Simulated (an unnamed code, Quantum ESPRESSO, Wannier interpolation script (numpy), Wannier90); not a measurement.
# ZrRu: Hall conductivities by two programs, part 2 of 2

The same cell of ZrRu goes through two programs. Which numbers are robust?

unnamed code, and Quantum ESPRESSO with Wannier90; PBE, plane waves, spinors with spin–orbit coupling; Wannier interpolation.

So far. Step 4 (Sums over the zone): On the meshes from coarse to fine the spin Hall component z:xy at 300 K reads 111, 94 and 102 (hbar/e) S/cm. The last step changes it by about 7 %. Step 5 (SCF on spinors, Quantum ESPRESSO): The run, held to time reversal, converged; its Fermi energy lies at 19.02 eV on this program's zero.

### Step 9. Berry-phase sums

Level of this step: Wannier interpolation of PBE plane-wave DFT on spinors with spin-orbit coupling, PseudoDojo norm-conserving fully relativistic potentials; rigid bands, intrinsic parts (Wannier interpolation script (numpy)).

The same sums are made on Wannier90's model.

A script takes Wannier90's subspace and gauge as they are, with no iterations of its own, and reads the exact spin matrices. Pairs of states closer than 0.02 eV are damped in the spin and orbital sums (the key broadening serves the optics alone). Meshes are rounded to multiples of the Wannier mesh, and the results are averaged over the point group, which imposes its zeros and equalities. 

Contents of berry.in:

```
seed = w
model = wannier90
reduce_mesh = true
fermi_energy = 19.01766
temperature = 300
threads = 2
electrons = 12
meshes = 24 24 24  52 52 52  76 76 76
outer_window = 12.14 58.05
frozen_window = 12.14 22.02
broadening = 0.05
```

Launch:

```console
> python berry.py berry.in
```

Output:

```text
Wannier interpolation of Berry-phase quantities

 bands 74, functions 36, k-points 64 (4 4 4), neighbours 6
 states in the outer window: 62 to 72; frozen: 16 to 20
 subspace: Omega_I = 33.4008 A^2 [...]; least singular value of the projections 3.28e-02; [...]; share on the trial orbitals 0.9662
 total spread 56.2857 A^2
   n      centre (A)                     spread (A^2)
   1    1.6265    1.6265    1.6265     2.4328
   2    1.6265    1.6265    1.6265     2.4328
   3    1.6265    1.6265    1.6265     2.4855
   4    1.6265    1.6265    1.6265     2.4855
   5    1.6265    1.6265    1.6265     2.4855
   6    1.6265    1.6265    1.6265     2.4855
[...]
sums are averaged over 96 operations of the point group (48 with time reversal)
 Fermi level of the model for 12 electrons at 300 K: 19.0904 eV (+73 meV from the typed one)
 model ready after 5 s

 anomalous Hall conductivity at the Fermi level (S/cm)
   mesh            T = 0: yz          zx          xy    |  T: yz          zx          xy       seconds   points summed
   24   24   24          0.0         0.0         0.0  |         0.0         0.0         0.0      19.8     13824
   52   52   52          0.0         0.0         0.0  |         0.0         0.0         0.0       8.8      5376
   76   76   76          0.0         0.0         0.0  |         0.0         0.0         0.0      18.4     14080
 mesh 24 24 24: spin Hall z:xy x:yz y:zx     119.0     119.0     119.0; orbital    3568.6    3568.6    3568.6; Nernst   0.000   0.000   0.000
 mesh 52 52 52: spin Hall z:xy x:yz y:zx      94.6      94.6      94.6; orbital    3599.1    3599.1    3599.1; Nernst   0.000   0.000   0.000
 mesh 76 76 76: spin Hall z:xy x:yz y:zx     110.2     110.2     110.2; orbital    3547.5    3547.5    3547.5; Nernst   0.000   0.000   0.000
 largest part removed by the averaging on the shifted mesh 24 24 24 (noise of model and mesh): ahc 0, shc 11, ohc 110

 at the Fermi level, T = 300 K: states below 12.000, density of states 0.514 /eV a cell
[...]
plasma energies xx yy zz (eV):    4.827    4.827    4.827
[...]
spin Hall conductivity ((hbar/e) S/cm); rows current, columns field
   x         0.0        0.0        0.0
             0.0        0.0      110.2
             0.0     -110.2        0.0
   y         0.0        0.0     -110.2
             0.0        0.0        0.0
           110.2        0.0        0.0
   z         0.0      110.2        0.0
          -110.2        0.0        0.0
             0.0        0.0        0.0
 orbital (atom-centred) Hall conductivity ((hbar/e) S/cm); rows current, columns field
   x         0.0        0.0        0.0
             0.0        0.0     3547.5
             0.0    -3547.5        0.0
   y         0.0        0.0    -3547.5
             0.0        0.0        0.0
          3547.5        0.0        0.0
   z         0.0     3547.5        0.0
         -3547.5        0.0        0.0
             0.0        0.0        0.0
[...]
done after 52 s
```

It took 53 s on 2 threads of Arm Neoverse V2, shared host; peak memory 0.34 GiB.

Counting electrons on the dense mesh moves the Fermi energy by +73 meV from the typed one; the mesh and smearing of the self-consistent run and the miss of the model all enter. All sums of the script use the moved value.

The model follows the run's bands within 1.5 eV of the Fermi energy to 24 meV r.m.s. and 149 meV at worst, inside the 50 and 400 meV that were set as limits.

On the meshes from coarse to fine the spin Hall component z:xy at 300 K reads 119, 95 and 110 (hbar/e) S/cm. The last step changes it by about 14 %, so the sum is not converged.

### Step 10. The two chains compared

Potentials: norm-conserving in the unnamed code, norm-conserving in Quantum ESPRESSO (the same PseudoDojo files). Cutoffs 910 and 966 eV, self-consistent meshes 7×7×7 and 7×7×7, smearing 0.05 and 0.05 eV.

```
                                              quantity  unnamed  Quantum ESPRESSO
                spin Hall conductivity ((hbar/e) S/cm)      102               110
miss along the path near the Fermi energy, r.m.s. (eV)  0.02970            0.0237
```

The runs together, line z:xy. Spin Hall conductivity, z:xy against shift of the Fermi energy, zero at the neutral filling; values in (hbar/e) S/cm:

```csv
shift of the Fermi energy (eV),unnamed code,Quantum ESPRESSO
-1.50,394,314
-1.40,205,197
-1.30,169,175
-1.20,146,155
-1.10,120,129
-1.00,104,113
-0.90,94,99.8
-0.80,69.6,76.2
-0.65,56.4,63
-0.55,53,59.2
-0.45,52.4,59.2
-0.35,54.3,61.4
-0.25,58.4,65.8
-0.15,66.8,74.5
-0.05,85.9,96.3
0.00,102,110
0.05,134,140
0.15,133,138
0.25,146,154
0.35,288,303
0.45,990,974
0.55,780,801
0.65,522,554
0.80,423,481
0.90,476,494
1.00,512,505
1.10,530,531
1.20,417,441
1.30,275,321
1.40,175,191
1.50,162,175
```

### Step 11. What came out

```yaml
spin_hall_conductivity_dft: 102 (hbar/e) S/cm
spin_hall_conductivity_quantum_espresso: 110 (hbar/e) S/cm
```

The spin Hall conductivities, 102 and 110, differ by 7.3 % of the larger, which lies inside the last mesh step of the sums (16), so no difference between the programs is shown. Along the transition series the intrinsic spin Hall conductivity tends to be negative up to about seven s and d electrons an atom and positive beyond, following the sign of L·S. This crystal has 6, and its sign goes against the trend. In doubt for Quantum ESPRESSO: the spin Hall value (not converged in the mesh). Over the scan the two curves (z:xy) lie furthest apart at a shift of -1.50 eV (394 against 314), which is 7.8 % of the larger curve's peak. Both models are summed by one script on like meshes, so this tests the states and the Wannier functions, not the sum. The spin operators differ too: projected for the unnamed code, exact for Quantum ESPRESSO. postw90, at 0 K, on coarse meshes and at the typed Fermi energy (-73 meV from the one used above), gives a spin Hall component z:xy of 112 on 12×12×12; sums at 0 K on such meshes scatter, so these are rough checks. The orbital Hall values in the logs, 3059 and 3548, rest on different operators (the key l_leaves_out is set in one alone) and can't be compared. Only the intrinsic part is computed; wherever there are carriers, scattering adds side-jump and skew parts of either sign.

[Logs and program files are shortened in this print: banners, set-up blocks, solver, clock and traceback lines can be left out without a mark of their own.]

[Logs are printed without paths, hosts, clocks, repeated set-up lines and the standing remarks that a program may print on its own settings, such as how far it seeks lower states.]

[Hosts, paths, dates, database ids (printed as entryN), source tags and the programs' standing remarks are cut or masked in the printed files.]

[Where a cell is said to come from a database of computed structures, the database is the Materials Project.]

[Lattice constants of own cells that a recipe calls measured were typed without a cited source.]

[This study's Quantum ESPRESSO runs used version 7.5.]
